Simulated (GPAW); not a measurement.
# Optical spectrum of NaI, level by level, part 2 of 2

Settings are changed, step by step, from a base run on NaI.

GPAW 26.7.0; DFT, LDA, plane-wave PAW (GPAW data sets), scalar-relativistic, RPA, optical limit.

So far, electronic dielectric constant ε∞, mean over x, y and z (by symmetry where fewer were run): step 4 (dielectric function, RPA) 3.19.

## (7) Local-field cutoff, 130 eV

The size of the dielectric matrix is changed.

df.py

```python
from gpaw.response.df import DielectricFunction

df = DielectricFunction('full.gpw', frequencies={'type': 'nonlinear', 'domega0': 0.03, 'omega2': 8},
                        ecut=130,
                        eta=0.1,
                        nbands=41,
                        txt='df.txt')
for direction in ['x']:
    df.get_dielectric_function(xc='RPA', direction=direction, filename=f'df_{direction}.csv')
```

Started as:

```console
OMP_NUM_THREADS=1 python df.py
```

Numbers of over 12 decimals in the logs are rounded to 6 here.

The program printed:

```text
Using integrator: PointIntegrator
NonLinearFrequencyDescriptor(from 0.000 to 58.501 eV, 485 points)
Nonperiodic BCs:  [False False False]
Using integrator: PointIntegrator
NonLinearFrequencyDescriptor(from 0.000 to 58.501 eV, 485 points)
Nonperiodic BCs:  [False False False]

Calculating chi0 body with:
    Ground state adapter containing:
    Number of spins: 1
    Number of kpoints: 4096
    Number of irreducible kpoints: 145
    Number of completely occupied states: 7
    Number of partially occupied states: 7

    Linear response parametrization:
    q_c: [0.0, 0.0, 0.0]
[...]
Calculating chi0 optical extensions with:
    Ground state adapter containing:
    Number of spins: 1
    Number of kpoints: 4096
    Number of irreducible kpoints: 145
    Number of completely occupied states: 7
    Number of partially occupied states: 7

    Linear response parametrization:
    Number of frequency points: 485
    Planewave cutoff: 130.0
    Number of bands: 41
    Number of planewaves: 259
    Broadening (eta): 0.1
Integrating chi0 head and wings.

Symmetries of q_c:
    Direct symmetries (Uq -> q): 48
    Indirect symmetries (TUq -> q): 0
In total 48 allowed symmetries.

145 groups of equivalent kpoints. 96.4599609375% reduction.

Integral kind: spectral function wings
```

It took 52 s on 1 thread of Arm Neoverse V1, shared host; peak memory 1.7 GiB.

Read-outs, printed or worked out from the files:

| Quantity | Value |
| --- | --- |
| electronic dielectric constant ε∞, mean over x, y and z (by symmetry where fewer were run) | 3.184 |
| main peak of Im epsilon, first axis | 5.942 eV |
| centre of weight of the strongest loss peak in the window | 13.52 eV |

The Im ε has structure finer than the step of the table below, so its rows give means over 0.5 eV, whole bins alone (the curve runs from 0 to 19.9 eV). Peaks (eV: height): base run 5.92: 5.67, 7.44: 3.72; local-field cutoff, 130 eV 5.92: 5.65, 7.44: 3.72.

The runs together. Table of Im ε by photon energy; means over each step:

```
photon energy (eV)  base run  local-field cutoff, 130 eV
               0.5   0.00517                     0.00513
               1.0    0.0109                      0.0108
               1.5    0.0179                      0.0178
               2.0    0.0276                      0.0274
               2.5    0.0437                      0.0434
               3.0    0.0871                      0.0863
               3.5     0.407                       0.403
               4.0     0.798                       0.788
               4.5      1.16                        1.15
               5.0      2.21                        2.17
               5.5      4.49                        4.44
               6.0      5.04                        5.04
               6.5      3.47                        3.48
               7.0      3.18                        3.18
               7.5      3.52                        3.52
               8.0      3.22                        3.22
               8.5      3.32                        3.32
               9.0      2.91                        2.90
               9.5      2.19                        2.19
              10.0      1.89                        1.89
              10.5      1.61                        1.61
              11.0      1.17                        1.17
              11.5     0.872                       0.871
              12.0     0.787                       0.787
              12.5     0.622                       0.621
              13.0     0.586                       0.586
              13.5     0.530                       0.529
              14.0     0.533                       0.533
              14.5     0.438                       0.438
              15.0     0.559                       0.557
              15.5     0.566                       0.565
              16.0     0.542                       0.542
              16.5     0.492                       0.492
              17.0     0.444                       0.445
              17.5     0.439                       0.440
              18.0     0.403                       0.403
              18.5     0.362                       0.363
              19.0     0.301                       0.301
              19.5     0.277                       0.277
```

ε∞ goes from 3.19 to 3.18, the main peak stays at 5.94 eV and the centre of weight of the strongest loss peak stays at 13.5 eV, at about the same cost with the bands' step included (this step alone took 52 s, against 30 s).

## (8) ALDA kernel

ALDA on top of RPA lets exchange and correlation respond too.

This step: DFT, LDA, plane-wave PAW (GPAW data sets), scalar-relativistic, linear-response TDDFT with the ALDA kernel, optical limit (GPAW 26.7.0).

df.py

```python
from gpaw.response.df import DielectricFunction

df = DielectricFunction('full.gpw', frequencies={'type': 'nonlinear', 'domega0': 0.03, 'omega2': 8},
                        ecut=50,
                        eta=0.1,
                        nbands=41,
                        txt='df.txt')
for direction in ['x']:
    df.get_dielectric_function(xc='ALDA', direction=direction, filename=f'df_{direction}.csv')
```

Started as:

```console
OMP_NUM_THREADS=1 python df.py
```

The program printed:

```text
Using integrator: PointIntegrator
NonLinearFrequencyDescriptor(from 0.000 to 58.501 eV, 485 points)
Nonperiodic BCs:  [False False False]
Using integrator: PointIntegrator
NonLinearFrequencyDescriptor(from 0.000 to 58.501 eV, 485 points)
Nonperiodic BCs:  [False False False]

Calculating chi0 body with:
    Ground state adapter containing:
    Number of spins: 1
    Number of kpoints: 4096
    Number of irreducible kpoints: 145
    Number of completely occupied states: 7
    Number of partially occupied states: 7

    Linear response parametrization:
    q_c: [0.0, 0.0, 0.0]
[...]
Calculating chi0 optical extensions with:
    Ground state adapter containing:
    Number of spins: 1
    Number of kpoints: 4096
    Number of irreducible kpoints: 145
    Number of completely occupied states: 7
    Number of partially occupied states: 7

    Linear response parametrization:
    Number of frequency points: 485
    Planewave cutoff: 50.0
    Number of bands: 41
    Number of planewaves: 59
    Broadening (eta): 0.1
Integrating chi0 head and wings.

Symmetries of q_c:
    Direct symmetries (Uq -> q): 48
    Indirect symmetries (TUq -> q): 0
In total 48 allowed symmetries.

145 groups of equivalent kpoints. 96.4599609375% reduction.

Integral kind: spectral function wings
```

Wall time 31 s (1 thread); peak memory 0.65 GiB.

Read-outs, printed or worked out from the files:

| Quantity | Value |
| --- | --- |
| electronic dielectric constant ε∞, mean over x, y and z (by symmetry where fewer were run) | 3.467 |
| main peak of Im epsilon, first axis | 5.612 eV |
| centre of weight of the strongest loss peak in the window | 13.87 eV |

The Im ε has structure finer than the step of the table below, so its rows give means over 1 eV, whole bins alone (the curve runs from 0 to 19.9 eV). Peaks (eV: height): base run 5.9: 5.67, 7.4: 3.72; ALDA kernel 5.6: 6.67, 7.4: 4.15.

The runs together. Table of Im ε by photon energy; means over each step:

```
photon energy (eV)  base run  ALDA kernel
                 1    0.0110       0.0134
                 2    0.0283       0.0348
                 3     0.123        0.153
                 4     0.813         1.05
                 5      2.41         3.43
                 6      4.76         5.39
                 7      3.23         3.57
                 8      3.33         3.64
                 9      2.84         2.89
                10      1.89         1.84
                11      1.18         1.05
                12     0.748        0.704
                13     0.581        0.566
                14     0.515        0.517
                15     0.536        0.565
                16     0.534        0.490
                17     0.444        0.390
                18     0.409        0.344
                19     0.309        0.265
```

ε∞ goes from 3.19 to 3.47, the main peak goes from 5.94 to 5.61 eV and the centre of weight of the strongest loss peak goes from 13.5 to 13.9 eV, at about the same cost with the bands' step included (this step alone took 31 s, against 30 s).

## (9) Coarser mesh, 8×8×8

A change of the response mesh tests the sum over the zone.

This step: DFT, LDA, plane-wave PAW (GPAW data sets), scalar-relativistic, bands at fixed density (GPAW 26.7.0).

nscf.py

```python
from ase.dft.bandgap import bandgap
from gpaw import GPAW, FermiDirac

calc = GPAW('gs.gpw').fixed_density(kpts={'size': (8, 8, 8), 'gamma': True}, nbands=47, convergence={'bands': 41},
                                    occupations=FermiDirac(0.001), txt='nscf.txt')
print('gap (eV)', bandgap(calc, output=None)[0])
print('direct gap (eV)', bandgap(calc, direct=True, output=None)[0])
print('top band over the Fermi level (eV)', min(calc.get_eigenvalues(kpt=k)[40] for k in range(len(calc.get_ibz_k_points()))) - calc.get_fermi_level())
calc.write('full.gpw', mode='all')
```

Started as:

```console
OMP_NUM_THREADS=1 python nscf.py
```

The program printed:

```text
Diagonalizing LCAO Hamiltonian
Converting LCAO to pw mode
convergence criteria:
- Maximum integral of absolute [eigenst]ate change: 4e-08 eV^2 / valence electron
maximum number of iterations: 150

SCF iterations
|iter     |      energy | eigst |  dens |
|iter:   1||             | +3.76 |       |
|iter:   2||             | +2.39 |       |
|iter:   3||             | +1.39 |       |
[...]
|iter:  12||             | -6.51 |       |
|iter:  13||             | -7.02 |       |
|iter:  14||             | -7.50c|       |
SCF steps: 14
  __  _  _
 | _ |_)|_||  |
 |__||  | ||/\| - 26.7.0

Versions:
  Python: 3.12.14
  ASE:    3.29.0
  Numpy:  2.5.5
  Scipy:  1.18.1
  Libxc:  7.0.0

Input parameters:
  mode=PW(ecut=450.000000),
  convergence={'bands': 41},
  gpts=array([24, 24, 24]),
  kpts=MonkhorstPack(size=(8, 8, 8), gamma=True),
  maxiter=150,
  nbands=47,
  occupations=Occupations(name='fermi-dirac', width=0.001, fixmagmom=False),
  parallel={},
  xc=XC(name='LDA')

--- standard output ---
gap (eV) 3.344700
direct gap (eV) 3.344700
top band over the Fermi level (eV) 30.764928
```

The job ended after 53 s (1 thread; peak memory 0.18 GiB).

Against step 3 (now k-mesh 8×8×8), the gap on the k-mesh stays at 3.34 eV.

## (10) Dielectric function on the coarser mesh, 8×8×8

The spectrum is a sum over the zone, so the mesh is the first thing to converge.

This step: DFT, LDA, plane-wave PAW (GPAW data sets), scalar-relativistic, RPA, optical limit (GPAW 26.7.0).

df.py: that of step 8 with these lines changed.

```diff
@@ -8,2 +8,2 @@
 for direction in ['x']:
-    df.get_dielectric_function(xc='ALDA', direction=direction, filename=f'df_{direction}.csv')
+    df.get_dielectric_function(xc='RPA', direction=direction, filename=f'df_{direction}.csv')
```

Started as:

```console
OMP_NUM_THREADS=1 python df.py
```

The program printed:

```text
Using integrator: PointIntegrator
NonLinearFrequencyDescriptor(from 0.000 to 58.501 eV, 485 points)
Nonperiodic BCs:  [False False False]
Using integrator: PointIntegrator
NonLinearFrequencyDescriptor(from 0.000 to 58.501 eV, 485 points)
Nonperiodic BCs:  [False False False]

Calculating chi0 body with:
    Ground state adapter containing:
    Number of spins: 1
    Number of kpoints: 512
    Number of irreducible kpoints: 29
    Number of completely occupied states: 7
    Number of partially occupied states: 7

    Linear response parametrization:
    q_c: [0.0, 0.0, 0.0]
[...]
Calculating chi0 optical extensions with:
    Ground state adapter containing:
    Number of spins: 1
    Number of kpoints: 512
    Number of irreducible kpoints: 29
    Number of completely occupied states: 7
    Number of partially occupied states: 7

    Linear response parametrization:
    Number of frequency points: 485
    Planewave cutoff: 50.0
    Number of bands: 41
    Number of planewaves: 59
    Broadening (eta): 0.1
Integrating chi0 head and wings.

Symmetries of q_c:
    Direct symmetries (Uq -> q): 48
    Indirect symmetries (TUq -> q): 0
In total 48 allowed symmetries.

29 groups of equivalent kpoints. 94.3359375% reduction.

Integral kind: spectral function wings
```

The job ended after 8.1 s (1 thread; peak memory 0.28 GiB).

This step gave:

| Property | Result |
| --- | --- |
| electronic dielectric constant ε∞, mean over x, y and z (by symmetry where fewer were run) | 3.193 |
| main peak of Im epsilon, first axis | 5.706 eV |
| centre of weight of the strongest loss peak in the window | 12.91 eV |

The Im ε has structure finer than the step of the table below, so its rows give means over 0.5 eV, whole bins alone (the curve runs from 0 to 19.9 eV). Peaks (eV: height): base run 5.92: 5.67, 7.44: 3.72; dielectric function on the coarser mesh, 8×8×8 5.71: 6.37, 7.38: 3.85, 8.09: 3.87.

The runs together. Table of Im ε by photon energy; means over each step:

```
photon energy (eV)  base run  dielectric function on the coarser mesh, 8×8×8
               0.5   0.00517                                         0.00519
               1.0    0.0109                                          0.0109
               1.5    0.0179                                          0.0180
               2.0    0.0276                                          0.0279
               2.5    0.0437                                          0.0449
               3.0    0.0871                                           0.110
               3.5     0.407                                           0.314
               4.0     0.798                                           0.961
               4.5      1.16                                            1.03
               5.0      2.21                                            2.45
               5.5      4.49                                            4.36
               6.0      5.04                                            4.87
               6.5      3.47                                            3.56
               7.0      3.18                                            3.43
               7.5      3.52                                            3.15
               8.0      3.22                                            3.33
               8.5      3.32                                            3.30
               9.0      2.91                                            2.99
               9.5      2.19                                            2.30
              10.0      1.89                                            1.73
              10.5      1.61                                            1.56
              11.0      1.17                                            1.26
              11.5     0.872                                           0.885
              12.0     0.787                                           0.805
              12.5     0.622                                           0.586
              13.0     0.586                                           0.541
              13.5     0.530                                           0.608
              14.0     0.533                                           0.522
              14.5     0.438                                           0.392
              15.0     0.559                                           0.541
              15.5     0.566                                           0.636
              16.0     0.542                                           0.526
              16.5     0.492                                           0.502
              17.0     0.444                                           0.405
              17.5     0.439                                           0.430
              18.0     0.403                                           0.436
              18.5     0.362                                           0.375
              19.0     0.301                                           0.295
              19.5     0.277                                           0.261
```

ε∞ stays at 3.19, the main peak goes from 5.94 to 5.71 eV and the centre of weight of the strongest loss peak goes from 13.5 to 12.9 eV, in 21 % of the base run's time with the bands' step included (this step alone took 8.1 s, against 30 s).

## (11) The ladder

Times include the step that made the bands; memory is that of the last step alone.

Times are for 1 thread of Arm Neoverse V1, shared host. The runs compared:

```
no.                                             run  electronic dielectric constant ε∞, mean over x, y and z (by symmetry where fewer were run)  centre of weight of the strongest loss peak in the window (eV)  main peak of Im epsilon, first axis (eV)     time  memory (GiB)
  1                        dielectric function, RPA                                                                                       3.191                                                           13.54                                     5.940  4.8 min          0.29
  2                                 tetrahedron sum                                                                                       3.187                                                           13.68                                     5.888  4.9 min           0.3
  3                              broadening, 0.3 eV                                                                                       3.187                                                           14.04                                     5.895  4.8 min          0.29
  4                      local-field cutoff, 130 eV                                                                                       3.184                                                           13.52                                     5.942  5.2 min           1.7
  5                                     ALDA kernel                                                                                       3.467                                                           13.87                                     5.612  4.9 min          0.65
  6  dielectric function on the coarser mesh, 8×8×8                                                                                       3.193                                                           12.91                                     5.706     61 s          0.28
```

## (12) Results

```json
{
 "electronic dielectric constant ε∞, mean over x, y and z (by symmetry where fewer were run) (RPA)": "3.19",
 "main peak of Im epsilon, first axis": "5.94 eV",
 "centre of weight of the strongest loss peak in the window, first axis": "13.5 eV"
}
```

**Reading.** ε∞ moves most in “ALDA kernel” (+9 %). It changes by under 1 % in “local-field cutoff, 130 eV”, “tetrahedron sum”, “broadening, 0.3 eV” and “dielectric function on the coarser mesh, 8×8×8”. On the mesh the gap is 3.34 eV and the least direct gap 3.34 eV. Across the runs of step 11 the electronic dielectric constant ε∞, mean over x, y and z (by symmetry where fewer were run) runs from 3.18 (local-field cutoff, 130 eV) to 3.47 (ALDA kernel), while the wall time spans a factor of 5.1. In the base spectrum excitons and phonon-assisted transitions are missing; LDA gaps are as a rule too small, which pulls the onset down and ε∞ up. Spin-orbit coupling is left out although heavy atoms are present. The sum runs over mesh points, so small or evenly spaced maxima can still be ripples of the mesh.

[Machine, clock and banner lines and Python warnings are left out of the logs.]

[Logs are printed without paths, hosts, clocks, repeated set-up lines and the standing remarks that a program may print on its own settings, such as how far it seeks lower states.]

[Hosts, paths, dates, database ids (printed as entryN), source tags and the programs' standing remarks are cut or masked in the printed files.]
